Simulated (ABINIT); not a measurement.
## A GW chain in ABINIT: CsH (Fm-3m)

Symmetry: Fm-3m, No. 225, cubic system. The conventional cell has a = 6.376 Å, b = 6.376 Å, c = 6.376 Å, α = 90.00°, β = 90.00°, γ = 90.00°. Nearest to Cs lie 6 H at 3.19 Å. Nearest to H lie 6 Cs at 3.19 Å. Farther neighbours are not listed.

```xyz
2
Lattice="0.0000 3.1880 3.1880 3.1880 0.0000 3.1880 3.1880 3.1880 0.0000" Properties=species:S:1:pos:R:3 pbc="T T T"
Cs    0.0000    0.0000    0.0000
H     3.1880    3.1880    3.1880
```

- method: RPA screening on PBEsol with spin-orbit coupling, plane waves, norm-conserving pseudopotentials (and 2 further levels or steps)
- program: ABINIT 10.8.3
- settings of one run: cutoff 32 Ha, PseudoDojo fully relativistic 0.4 standard, norm-conserving, ngkpt (4, 4, 4), nband 72, ecuteps 3.6 Ha, shiftk (0, 0, 0), symchi 1, awtr 1, frequency ppm, 4×4×4 k-mesh
- cost: 5 runs, 3.1 min in all on 4 MPI ranks of Arm Neoverse V2, shared host (the runs of this entry)
- notes: The database entry behind the starting cell differs from later determinations by our own check (0.1 to 0.3 % short, probably kX units). The program’s warnings: Neglecting <n,k|[Vnl,iqr]|m,k>. The cell and positions come from the Crystallography Open Database and are kept as given unless a step says otherwise. Limits: screening head approximate. Only 2 of the mesh’s irreducible points were corrected, so a valley elsewhere could overtake. Bands and cutoff are finite, so the gap is not at the basis limit. The miss can reach some tenths of an eV and take either sign; the mesh is an error of its own.
- PBEsol gap: 2.14 eV, direct
- G0W0 gap on the mesh: 4.07 eV
- GW settings: 4×4×4 mesh, 72 bands, screening to 98 eV, Godby-Needs plasmon pole
- known limits: not at the basis limit; screening head approximate

G0W0 moves the gap on the mesh from 2.14 eV to 4.07 eV (+1.93 eV), with Z of 0.78 and 0.84 at the edges. Local fields lower the RPA ε∞ on this mesh from 3.40 to 2.96.

[Paths, hosts, dates, memory and timing lines, banners, echoed tables and standing remarks are left out of the program output.]

[Logs are printed without paths, hosts, clocks, repeated set-up lines and the standing remarks that a program may print on its own settings, such as how far it seeks lower states.]

[Runs of the session that timed out or met a known fault of the program may be left out.]

[Hosts, paths, dates, database ids (printed as entryN), source tags and the programs' standing remarks are cut or masked in the printed files.]

[G0W0 gaps are taken among the corrected bands and points alone; a level outside them can change the order at an edge.]

[Where the unnamed code stands beside ABINIT at settings called matched, ABINIT's density can come from a denser mesh and the files from another edition; pairs whose starting gaps differed by over 0.03 eV were left out, so agreement reads better than it is.]
